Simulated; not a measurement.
# B_Si in Si3N4 (P6_3/m), charge +1

Wanted: the geometry of B_Si at charge +1 in Si3N4 (P6_3/m), and the states that it brings. We take a cell of 126 host atoms with 1 Si taken out and 1 B put in.

Main program and level: unnamed code; plane-wave PAW DFT, PBEsol; relaxation and single points of a defect supercell at fixed charge in a uniform background.

**1. The structure**

The cell holds 126 atoms: 53 Si, 72 N and 1 B. Cell: a = 13.206 Å, b = 13.206 Å, c = 8.731 Å, α = 90.0°, β = 90.0°, γ = 120.0°. It derives from Si3N4 (space group P6_3/m). Nearest the centre at fractional (0.353, 0.473, 0.583): B44 at 0.00 Å, N62 at 1.73 Å, N113 at 1.74 Å, N71 at 1.74 Å, N67 at 1.74 Å, Si86 at 2.91 Å, Si2 at 2.91 Å, Si56 at 3.00 Å. The cell carries charge +1.

Known beforehand: the electronic dielectric constant, (4.29, 4.29, 4.37), and the static one, (8.29, 8.29, 8.25), from a response run on this crystal (DFPT, PBEsol) at that run's own cell.

The cell's shortest repeat is 8.7 Å.

**2. Relaxing the atoms, PBEsol**

Each atom starts 0.05 Å or so off its site in a random direction: a symmetric start keeps its symmetry, and would miss off-centre moves and Jahn–Teller distortions. Forces are taken at one point at (¼, ¼, ¼). The cell holds 1 electron fewer than the neutral one, with a uniform background that keeps it neutral on the whole.

File qp1.relax/input.yaml:

```yaml
crystal:
  lattice:
    - [11.43668588, 6.60297367, 0.0]
    - [-11.43668588, 6.60297367, 0.0]
    - [0.0, 0.0, 2.91025578]
  atoms:
    - { symbol: Si, position: [0.01950046, 0.80655545, 0.75] }
    - { symbol: Si, position: [0.3528338, 0.47322211, 0.75] }
    - { symbol: Si, position: [0.68616713, 0.13988878, 0.75] }
    - { symbol: Si, position: [0.21294502, 0.01950046, 0.25] }
    - { symbol: Si, position: [0.54627835, 0.68616713, 0.25] }
    - { symbol: Si, position: [0.87961168, 0.3528338, 0.25] }
    - { symbol: Si, position: [0.13988878, 0.45372165, 0.25] }
    - { symbol: Si, position: [0.47322211, 0.12038832, 0.25] }
    - { symbol: Si, position: [0.80655545, 0.78705498, 0.25] }
    - { symbol: Si, position: [0.19344455, 0.21294502, 0.75] }
    - { symbol: Si, position: [0.52677789, 0.87961168, 0.75] }
    - { symbol: Si, position: [0.86011122, 0.54627835, 0.75] }
    - { symbol: Si, position: [0.12038832, 0.6471662, 0.75] }
    - { symbol: Si, position: [0.45372165, 0.31383287, 0.75] }
    - { symbol: Si, position: [0.78705498, 0.98049954, 0.75] }
    - { symbol: Si, position: [0.31383287, 0.86011122, 0.25] }
    - { symbol: Si, position: [0.6471662, 0.52677789, 0.25] }
    - { symbol: Si, position: [0.98049954, 0.19344455, 0.25] }
    - { symbol: "N", position: [0.0, 0.66666667, 0.75] }
    - { symbol: "N", position: [0.33333333, 0.33333333, 0.75] }
    - { symbol: "N", position: [0.66666667, 0.0, 0.75] }
    - { symbol: "N", position: [0.0, 0.33333333, 0.25] }
    - { symbol: "N", position: [0.33333333, 0.0, 0.25] }
    - { symbol: "N", position: [0.66666667, 0.66666667, 0.25] }
    - { symbol: "N", position: [0.21345843, 0.45653274, 0.75] }
    - { symbol: "N", position: [0.54679176, 0.12319941, 0.75] }
    - { symbol: "N", position: [0.8801251, 0.78986608, 0.75] }
    - { symbol: "N", position: [0.09025902, 0.8801251, 0.25] }
    - { symbol: "N", position: [0.42359235, 0.54679176, 0.25] }
    - { symbol: "N", position: [0.75692569, 0.21345843, 0.25] }
    - { symbol: "N", position: [0.12319941, 0.57640765, 0.25] }
    - { symbol: "N", position: [0.45653274, 0.24307431, 0.25] }
    - { symbol: "N", position: [0.78986608, 0.90974098, 0.25] }
    - { symbol: "N", position: [0.21013392, 0.09025902, 0.75] }
    - { symbol: "N", position: [0.54346726, 0.75692569, 0.75] }
    - { symbol: "N", position: [0.87680059, 0.42359235, 0.75] }
    - { symbol: "N", position: [0.1198749, 0.21013392, 0.25] }
    - { symbol: "N", position: [0.45320824, 0.87680059, 0.25] }
    - { symbol: "N", position: [0.78654157, 0.54346726, 0.25] }
    - { symbol: "N", position: [0.24307431, 0.78654157, 0.75] }
    - { symbol: "N", position: [0.57640765, 0.45320824, 0.75] }
    - { symbol: "N", position: [0.90974098, 0.1198749, 0.75] }
  supercell: [1, 1, 3]
  defects: [{ substitution: { at: 43, symbol: B } }]
total_charge: 1
basis:
  ecutwfc: 420
  xc_grid: 2
hamiltonian:
  xc: pbesol
  pseudopotentials: { kind: paw, paw: { folder: soft_1 }, xc_functional: pbe }
kpoints:
  mp_grid: { grid: [1, 1, 1], shift: [0.25, 0.25, 0.25] }
scf:
  occupations: { method: fixed }
  max_iter: 100
output:
  forces: true
  charged_corrections: { epsilon: [4.29, 4.29, 4.37], static_epsilon: [8.29, 8.29, 8.25] }
relax:
  f_tol: 0.02
  max_steps: 80
  random_displacement: { amplitude: 0.05, seed: 477 }
checkpoint:
  write: "../qp1.relax.run"
  compress: false
  write_wavefunctions: true
  write_every: 100000
```

Started as:

```
> dft run input.yaml --threads 8 --pin off --max-ram 22609MiB --backend cpu --events-out ev --progress --plain --runs-dir out
```

Numbers of over 12 decimals in the logs are rounded to 6 here.

The log of the run:

```text
[... repeated set-up lines and file paths are left out, and long positions are rounded to six places ...]
Engine: dft, aarch64-unknown-linux-gnu
Pseudopotentials: kind: paw
Pseudopotential: Si, paw, valence charge 4, recommended cutoff 420 eV (normal), soft_1/Si.paw
Pseudopotential: N, paw, valence charge 5, recommended cutoff 420 eV (normal), soft_1/N.paw
Pseudopotential: B, paw, valence charge 3, recommended cutoff 420 eV (normal), soft_1/B.paw
Functional definition: PBEsol
  exchange = pbesol_x
  correlation = pbesol_c
Crystal: 126 atoms, lattice volume = 1318.628 Å³
Basis set: ecut = 420 eV, 25805 PW (Γ), exchange–correlation on 180×180×120 points (8 copies of the dense FFT grid, shifted against one another)
Bands: 413, of which v1, the nominal top of the filled ones, is band 287 counted from 1 (286 counted from 0)
Symmetry: 1 space group operations
k-points: 1
Non-local potential: Si, projectors of the file, l = 0: 2, l = 1: 2, l = 2: 1
Non-local potential: N, projectors of the file, l = 0: 2, l = 1: 2, l = 2: 1
Non-local potential: B, projectors of the file, l = 0: 2, l = 1: 2, l = 2: 1
PAW form: soft (Blöchl's): semilocal exchange-correlation on the pseudo side does not see the compensation charge
PAW frozen core: Si, regenerated for the run's functional, and the local potential with it (the file was generated under x = pbe(κ = 0.804, μ = 0.219515), c = pbe(β = 0.066725))
PAW frozen core: N, regenerated for the run's functional, and the local potential with it (the file was generated under x = pbe(κ = 0.804, μ = 0.219515), c = pbe(β = 0.066725))
PAW frozen core: B, regenerated for the run's functional, and the local potential with it (the file was generated under x = pbe(κ = 0.804, μ = 0.219515), c = pbe(β = 0.066725))
PAW one-centre angular grid: Si, 110 points (default); XC on 64 Gauss nodes
PAW one-centre angular grid: N, 110 points (default); XC on 64 Gauss nodes
PAW one-centre angular grid: B, 110 points (default); XC on 64 Gauss nodes
Initial density: superposition of atomic densities (chi_scale 0.1, normalization cell, long waves kept (reshape's long-wave potential 0.09 eV rms))
Initial wavefunctions: pseudopotential atomic-orbital guess
Functional: x = pbesol(κ = 0.804, μ = 0.123457), c = pbesol(β = 0.046)
SCF iter   1: F=—  HF=-60590.860935 eV  |F-HF|=—  |Δ(HF+E_count)|=         —  Δρ=1.49e-1  dr2=3.11e2  ethr=3.10e-3  ⟨swp⟩=6.0  Hψ=1641  notcnv=0  defer=123
preconditioner: auto → Resta (q_TF=auto, 2.375 Å⁻¹)  ε∞=3.6  [insulator: Δε(μ)=0.115 eV  Ē_g=15.321 eV  n_scr=282 (ndim 8)  ℏωp=24.5 eV  f_vac=0.010  ε∞_Penn≈3.6]
SCF iter   2: F=—  HF=-60500.309865 eV  |F-HF|=—  |Δ(HF+E_count)|=    9.06e1  Δρ=5.33e-2  dr2=2.74e1  ethr=3.10e-3  ⟨swp⟩=5.0  Hψ=1182  notcnv=0  defer=122
SCF iter   3: F=—  HF=-60496.664174 eV  |F-HF|=—  |Δ(HF+E_count)|=    3.65e0  Δρ=3.21e-2  dr2=1.30e1  ethr=3.10e-3  ⟨swp⟩=4.0  Hψ=996  notcnv=0  defer=122
SCF iter   4: F=—  HF=-60495.427486 eV  |F-HF|=—  |Δ(HF+E_count)|=    1.24e0  Δρ=1.90e-2  dr2=7.51e0  ethr=2.27e-3  ⟨swp⟩=4.0  Hψ=518  notcnv=0  defer=122
SCF iter   5: F=—  HF=-60496.033874 eV  |F-HF|=—  |Δ(HF+E_count)|=   6.06e-1  Δρ=2.46e-2  dr2=1.53e1  ethr=1.31e-3  ⟨swp⟩=3.0  Hψ=489  notcnv=0  defer=123
SCF iter   6: F=—  HF=-60494.760785 eV  |F-HF|=—  |Δ(HF+E_count)|=    1.27e0  Δρ=7.85e-3  dr2=1.76e0  ethr=1.31e-3  ⟨swp⟩=4.0  Hψ=512  notcnv=0  defer=124
SCF iter   7: F=—  HF=-60494.623469 eV  |F-HF|=—  |Δ(HF+E_count)|=   1.37e-1  Δρ=7.04e-3  dr2=1.09e0  ethr=3.07e-4  ⟨swp⟩=2.0  Hψ=292  notcnv=0  defer=124
SCF iter   8: F=—  HF=-60494.637629 eV  |F-HF|=—  |Δ(HF+E_count)|=   1.42e-2  Δρ=8.26e-3  dr2=1.82e0  ethr=1.90e-4  ⟨swp⟩=3.0  Hψ=428  notcnv=0  defer=124
SCF iter   9: F=—  HF=-60494.588753 eV  |F-HF|=—  |Δ(HF+E_count)|=   4.89e-2  Δρ=5.72e-3  dr2=9.60e-1  ethr=1.90e-4  ⟨swp⟩=2.0  Hψ=302  notcnv=0  defer=124
SCF iter  10: F=—  HF=-60494.571889 eV  |F-HF|=—  |Δ(HF+E_count)|=   1.69e-2  Δρ=4.50e-3  dr2=6.68e-1  ethr=1.67e-4  ⟨swp⟩=3.0  Hψ=294  notcnv=0  defer=124
SCF iter  11: F=—  HF=-60494.573811 eV  |F-HF|=—  |Δ(HF+E_count)|=   1.92e-3  Δρ=5.34e-3  dr2=7.46e-1  ethr=1.16e-4  ⟨swp⟩=3.0  Hψ=294  notcnv=0  defer=124
SCF iter  12: F=—  HF=-60494.553358 eV  |F-HF|=—  |Δ(HF+E_count)|=   2.05e-2  Δρ=4.21e-3  dr2=3.87e-1  ethr=1.16e-4  ⟨swp⟩=1.0  Hψ=291  notcnv=0  defer=124
SCF iter  13: F=—  HF=-60494.551229 eV  |F-HF|=—  |Δ(HF+E_count)|=   2.13e-3  Δρ=2.14e-3  dr2=9.99e-2  ethr=6.74e-5  ⟨swp⟩=1.0  Hψ=291  notcnv=0  defer=122
SCF iter  14: F=—  HF=-60494.547917 eV  |F-HF|=—  |Δ(HF+E_count)|=   3.31e-3  Δρ=1.56e-3  dr2=5.17e-2  ethr=1.74e-5  ⟨swp⟩=1.0  Hψ=291  notcnv=0  defer=123
SCF iter  15: F=—  HF=-60494.548012 eV  |F-HF|=—  |Δ(HF+E_count)|=   9.50e-5  Δρ=2.08e-3  dr2=8.78e-2  ethr=9.01e-6  ⟨swp⟩=3.0  Hψ=294  notcnv=0  defer=124
SCF iter  16: F=—  HF=-60494.547028 eV  |F-HF|=—  |Δ(HF+E_count)|=   9.84e-4  Δρ=2.22e-3  dr2=1.19e-1  ethr=9.01e-6  ⟨swp⟩=2.0  Hψ=422  notcnv=0  defer=124
SCF iter  17: F=—  HF=-60494.546583 eV  |F-HF|=—  |Δ(HF+E_count)|=   4.45e-4  Δρ=1.14e-3  dr2=2.75e-2  ethr=9.01e-6  ⟨swp⟩=1.0  Hψ=291  notcnv=0  defer=123
SCF iter  18: F=—  HF=-60494.546306 eV  |F-HF|=—  |Δ(HF+E_count)|=   2.77e-4  Δρ=6.07e-4  dr2=7.97e-3  ethr=4.80e-6  ⟨swp⟩=1.0  Hψ=291  notcnv=0  defer=122
SCF iter  19: F=—  HF=-60494.545605 eV  |F-HF|=—  |Δ(HF+E_count)|=   7.01e-4  Δρ=5.36e-4  dr2=6.17e-3  ethr=1.39e-6  ⟨swp⟩=1.0  Hψ=291  notcnv=0  defer=122
SCF iter  20: F=—  HF=-60494.545599 eV  |F-HF|=—  |Δ(HF+E_count)|=   6.11e-6  Δρ=5.89e-4  dr2=7.66e-3  ethr=1.08e-6  ⟨swp⟩=1.0  Hψ=291  notcnv=0  defer=122
SCF iter  21: F=—  HF=-60494.545575 eV  |F-HF|=—  |Δ(HF+E_count)|=   2.41e-5  Δρ=9.95e-5  dr2=1.82e-4  ethr=1.08e-6  ⟨swp⟩=1.0  Hψ=291  notcnv=0  defer=122
SCF iter  22: F=—  HF=-60494.545579 eV  |F-HF|=—  |Δ(HF+E_count)|=   4.30e-6  Δρ=1.25e-4  dr2=3.55e-4  ethr=3.17e-8  ⟨swp⟩=1.0  Hψ=291  notcnv=0  defer=122
SCF iter  23: F=—  HF=-60494.545581 eV  |F-HF|=—  |Δ(HF+E_count)|=   1.52e-6  Δρ=6.36e-5  dr2=8.51e-5  ethr=3.17e-8  ⟨swp⟩=1.0  Hψ=291  notcnv=0  defer=122
SCF iter  24: F=—  HF=-60494.545582 eV  |F-HF|=—  |Δ(HF+E_count)|=   1.29e-6  Δρ=2.77e-5  dr2=1.76e-5  ethr=1.48e-8  ⟨swp⟩=1.0  Hψ=291  notcnv=0  defer=122
SCF iter  25: F=—  HF=-60494.545583 eV  |F-HF|=—  |Δ(HF+E_count)|=   8.63e-7  Δρ=7.57e-5  dr2=1.26e-4  ethr=1.74e-9  ⟨swp⟩=3.0  Hψ=921  notcnv=0  recentre
SCF iter  26: F=—  HF=-60494.545582 eV  |F-HF|=—  |Δ(HF+E_count)|=   5.33e-7  Δρ=2.34e-5  dr2=1.14e-5  ethr=3.07e-9  ⟨swp⟩=1.0  Hψ=291  notcnv=0  defer=122
SCF iter  27: F=-60494.545578 eV  HF=-60494.545582 eV  |F-HF|=3.92e-6  |Δ(HF+E_count)|=   3.66e-8  Δρ=1.47e-5  dr2=4.44e-6  ethr=1.74e-9  ⟨swp⟩=2.0  Hψ=704  notcnv=0
SCF 1 converged in 27 iterations: F = -60494.545578 eV  dr2 = 4.44e-6
  greatest PAW one-centre occupation: 0.796 electrons in one spin orbital (limit 2), on the N atom at site 18 (counted from 0), in its partial waves of l = 0
relax step   1: F+E_penalty+E_count = -60494.54557828 eV  Δ(F+E_penalty+E_count) = +0.000e0 eV  max|allowed force component| = 3.617e0 eV/Å  Δτ_max = 0.0000 Å  (27 SCF iters, dr2 threshold 1.00e-5 eV, accepted)
[... the SCF cycles and remarks between the steps are left out from here to the last step ...]
relax step   2: F+E_penalty+E_count = -60498.43837586 eV  Δ(F+E_penalty+E_count) = -3.893e0 eV  max|allowed force component| = 2.115e0 eV/Å  Δτ_max = 0.0977 Å  (17 SCF iters, dr2 threshold 1.00e-4 eV, accepted)
relax step   3: F+E_penalty+E_count = -60500.48600749 eV  Δ(F+E_penalty+E_count) = -2.048e0 eV  max|allowed force component| = 4.206e-1 eV/Å  Δτ_max = 0.0716 Å  (13 SCF iters, dr2 threshold 1.00e-4 eV, accepted)
relax step   4: F+E_penalty+E_count = -60500.54603160 eV  Δ(F+E_penalty+E_count) = -6.002e-2 eV  max|allowed force component| = 9.246e-2 eV/Å  Δτ_max = 0.0232 Å  (13 SCF iters, dr2 threshold 1.11e-5 eV, accepted)
relax step   5: F+E_penalty+E_count = -60500.55111132 eV  Δ(F+E_penalty+E_count) = -5.080e-3 eV  max|allowed force component| = 2.645e-2 eV/Å  Δτ_max = 0.0080 Å  (12 SCF iters, dr2 threshold 5.34e-7 eV, accepted)
SCF iter   1: F=—  HF=-60500.553127 eV  |F-HF|=—  |Δ(HF+E_count)|=         —  Δρ=9.47e-4  dr2=1.72e-2  ethr=1.64e-5  ⟨swp⟩=5.0  Hψ=555  notcnv=0  defer=124
SCF iter   2: F=—  HF=-60500.571542 eV  |F-HF|=—  |Δ(HF+E_count)|=   1.84e-2  Δρ=4.40e-3  dr2=4.04e-1  ethr=3.00e-6  ⟨swp⟩=2.0  Hψ=641  notcnv=0  defer=124  recentre
SCF iter   3: F=—  HF=-60500.552681 eV  |F-HF|=—  |Δ(HF+E_count)|=   1.89e-2  Δρ=3.94e-4  dr2=2.81e-3  ethr=3.00e-6  ⟨swp⟩=2.0  Hψ=510  notcnv=0  defer=124
SCF iter   4: F=—  HF=-60500.552584 eV  |F-HF|=—  |Δ(HF+E_count)|=   9.72e-5  Δρ=3.82e-4  dr2=2.46e-3  ethr=4.89e-7  ⟨swp⟩=2.0  Hψ=345  notcnv=0  defer=123
SCF iter   5: F=—  HF=-60500.552673 eV  |F-HF|=—  |Δ(HF+E_count)|=   8.93e-5  Δρ=6.47e-4  dr2=8.99e-3  ethr=4.29e-7  ⟨swp⟩=2.0  Hψ=353  notcnv=0  defer=122  recentre
SCF iter   6: F=—  HF=-60500.552502 eV  |F-HF|=—  |Δ(HF+E_count)|=   1.71e-4  Δρ=2.52e-4  dr2=1.14e-3  ethr=4.29e-7  ⟨swp⟩=2.0  Hψ=292  notcnv=0  defer=122
SCF iter   7: F=—  HF=-60500.552450 eV  |F-HF|=—  |Δ(HF+E_count)|=   5.28e-5  Δρ=9.22e-5  dr2=1.40e-4  ethr=1.98e-7  ⟨swp⟩=1.0  Hψ=291  notcnv=0  defer=122
SCF iter   8: F=—  HF=-60500.552356 eV  |F-HF|=—  |Δ(HF+E_count)|=   9.32e-5  Δρ=3.67e-5  dr2=2.52e-5  ethr=2.44e-8  ⟨swp⟩=3.0  Hψ=523  notcnv=0  defer=122
SCF iter   9: F=—  HF=-60500.551589 eV  |F-HF|=—  |Δ(HF+E_count)|=   7.67e-4  Δρ=2.83e-5  dr2=1.67e-5  ethr=4.40e-9  ⟨swp⟩=1.0  Hψ=291  notcnv=0  defer=122
SCF iter  10: F=—  HF=-60500.551588 eV  |F-HF|=—  |Δ(HF+E_count)|=   4.26e-7  Δρ=5.50e-6  dr2=7.85e-7  ethr=2.91e-9  ⟨swp⟩=1.0  Hψ=291  notcnv=0  defer=122
SCF iter  11: F=-60500.551588 eV  HF=-60500.551588 eV  |F-HF|=2.04e-9  |Δ(HF+E_count)|=   2.31e-8  Δρ=2.25e-6  dr2=5.31e-8  ethr=1.74e-11  ⟨swp⟩=3.0  Hψ=1267  notcnv=0
SCF 6 converged in 11 iterations: F = -60500.551588 eV  dr2 = 5.31e-8
relax step   6: F+E_penalty+E_count = -60500.55158844 eV  Δ(F+E_penalty+E_count) = -4.771e-4 eV  max|allowed force component| = 1.713e-2 eV/Å  Δτ_max = 0.0047 Å  (11 SCF iters, accepted)
NSCF: frozen V_eff on 1 k-points
the band table was solved once a step of the walk had ended and its energy, with any forces and stress, was formed, with the checks that follow a solve (2246 applications of the Hamiltonian). They found nothing against the state; [...]
SCF converged after 11 iterations
Free energy (F): -60500.551588 eV
Harris-Foulkes:  -60500.551588 eV  (|F-HF|=2.04e-9)
Internal energy: -60500.551588 eV  (E = F + TS)
E sigma→0 (E₀):  -60500.551588 eV
Fermi energy:    7.811212 eV
--- Per-component energies (eV) ---
  E_band       = 431.410892
  E_kinetic    = 11908.576203
  E_local      = -18223.694682  (includes V_loc(G=0)·N_el)
  E_nonlocal   = 3653.211604
  E_hartree    = 6390.877835
  E_xc         = -7329.483601
  E_vxc        = -8094.868175  (∫ρ·V_xc dr)
  E_paw        = -35367.364229  (= ΣΔE_a)
  E_vpaw       = -1593.632825  (= ΣTr[D̂ρ^β])
  E_aug_tail   = 0.064162  (compensation charges beyond the density's cutoff)
  E_ewald      = -21536.449422
  E_core_change = 3.710543  (= ΣΔE_core)
  E_smearing   = -0.000000  (= −TS)
  E_closure    = 0.000000  (closes the sum)
  E_deformation_potential = 16.190468  (in the stress; not in F)
  Σ components = -60500.551588   (vs F -60500.551588, Δ=0.00e0)
--- Forces (eV/Å), atoms counted from 1 ---
  atom   1  Si     0.00197307     0.00228028     0.00367640
  atom   2  Si    -0.00134121     0.00482441    -0.00357700
  [... 41 atoms left out ...]
  atom  44  B      0.00375763    -0.00856457     0.00318109
  [... 2 atoms left out ...]
  atom  47  Si    -0.00432699     0.00208799     0.00027624
  [... 4 atoms left out ...]
  atom  52  Si    -0.00385338     0.00288881     0.00212167
  [... 3 atoms left out ...]
  atom  56  Si    -0.01712567     0.00437831    -0.00421711
  [... 5 atoms left out ...]
  atom  62  N      0.00175541    -0.00372721    -0.00471489
  [... 4 atoms left out ...]
  atom  67  N      0.01393080     0.00635337    -0.00126405
  [... 3 atoms left out ...]
  atom  71  N     -0.00033650     0.00020161    -0.00069737
  [... 14 atoms left out ...]
  atom  86  Si     0.00079446     0.00711442    -0.00077627
  [... 26 atoms left out ...]
  atom 113  N     -0.00370906    -0.00253029     0.00310175
  [... 13 atoms left out ...]
  max |Σ_I F_I| component: 6.39e-5 eV/Å
--- Charged-cell corrections in eV (Makov–Payne, q = +1.000 e, ε = [8.290, 8.290, 8.250]) ---
  F (periodic)     = -60500.551588  (uncorrected; the corrections below are reported, never added to it)
  E_corr1          = +0.218289  (monopole, q²α_M/2ε̄L, of the cell on which ε is isotropic)
  F Makov-Payne    = -60500.333299  (F + E_corr1; no measured alignment; for a localised charge, not one spread in a band: unchecked)
  no potential alignment in this run, which stands beside a crystal: run the host's input off dft write-host-input, and read the two finished runs by dft place-levels (neither reads a slab, a wire or a sheet, whose cell leaves a vacuum)
--- Band table (eV) ---
  k-point 0: bands = ["-9.8915", "-9.7369", "-9.6943", "-9.2559", [... 405 left out ...] "17.0433", "17.0639", "17.0983", "17.1060"]
--- Relaxed structure (6 steps of the walk, 6 accepted, 0 SCFs on fresh bases) ---
  F+E_penalty+E_count = -60500.55158844 eV   max|allowed force component| = 1.713e-2 eV/Å
  atoms:
    - { symbol: Si, position: [0.019024, 0.806483, 0.250850] }
    - { symbol: Si, position: [0.352343, 0.472593, 0.255299] }
    [... 41 atoms left out ...]
    - { symbol: B, position: [0.349808, 0.471715, 0.583053] }
    [... 2 atoms left out ...]
    - { symbol: Si, position: [0.538759, 0.678990, 0.419430] }
    [... 4 atoms left out ...]
    - { symbol: Si, position: [0.196761, 0.219310, 0.583678] }
    [... 3 atoms left out ...]
    - { symbol: Si, position: [0.452075, 0.317123, 0.584127] }
    [... 5 atoms left out ...]
    - { symbol: N, position: [0.335192, 0.343822, 0.583545] }
    [... 4 atoms left out ...]
    - { symbol: N, position: [0.221052, 0.455744, 0.583392] }
    [... 3 atoms left out ...]
    - { symbol: N, position: [0.416796, 0.539485, 0.428653] }
    [... 14 atoms left out ...]
    - { symbol: Si, position: [0.352260, 0.472383, 0.911342] }
    [... 26 atoms left out ...]
    - { symbol: N, position: [0.416839, 0.539273, 0.737667] }
    [... 13 atoms left out ...]
```

Elapsed: 2.4 min, on 8 threads of Arm Neoverse V2, shared host; peak memory 3.1 GiB; 18 min of CPU time.

Step by step:

| step | energy less that of the first step (eV) | largest force component (eV/Å) |
| --- | --- | --- |
| 1 | 0.0000 | 3.6168 |
| 2 | -3.8928 | 2.1155 |
| 3 | -5.9404 | 0.4206 |
| 4 | -6.0005 | 0.0925 |
| 5 | -6.0055 | 0.0264 |
| 6 | -6.0060 | 0.0171 |

The atoms that moved most (Å, from the sites as typed, ahead of the random displacement, the mean shift of all atoms taken out):

| atom | dx | dy | dz | length |
| --- | --- | --- | --- | --- |
| N113 | 0.006 | -0.088 | -0.110 | 0.141 |
| N62 | -0.101 | 0.088 | -0.001 | 0.134 |
| N71 | 0.003 | -0.087 | 0.102 | 0.134 |
| N67 | 0.093 | 0.051 | -0.002 | 0.106 |
| Si89 | -0.004 | -0.090 | -0.032 | 0.096 |
| Si47 | -0.007 | -0.091 | 0.021 | 0.094 |
| Si52 | -0.038 | 0.070 | 0.000 | 0.080 |
| Si91 | 0.043 | 0.037 | -0.029 | 0.064 |

The largest force component ends at 0.0171 eV/Å, within the tolerance of 0.02 eV/Å. The energy fell by 6.01 eV, counted from the randomly displaced start.

Neighbours of B44 at the end:

| atom | distance (Å) |
| --- | --- |
| N62 | 1.601 |
| N67 | 1.605 |
| N71 | 1.615 |
| N113 | 1.616 |
| Si2 | 2.862 |
| Si86 | 2.866 |
| Si52 | 2.908 |
| Si56 | 2.958 |
| Si49 | 2.969 |
| Si91 | 2.974 |
| Si47 | 2.988 |
| Si89 | 2.989 |

(Part 1 of 2 ends here.)

[Logs are printed without paths, hosts, clocks, repeated set-up lines and the standing remarks that a program may print on its own settings, such as how far it seeks lower states.]

[Hosts, paths, dates, database ids (printed as entryN), source tags and the programs' standing remarks are cut or masked in the printed files.]

[A defect's name tells the site on which it was built; relaxed atoms can leave that site.]

[For some hosts the program warned that the k-mesh of the response run may be too coarse for force constants and the static dielectric constant; such warnings are not shown here.]
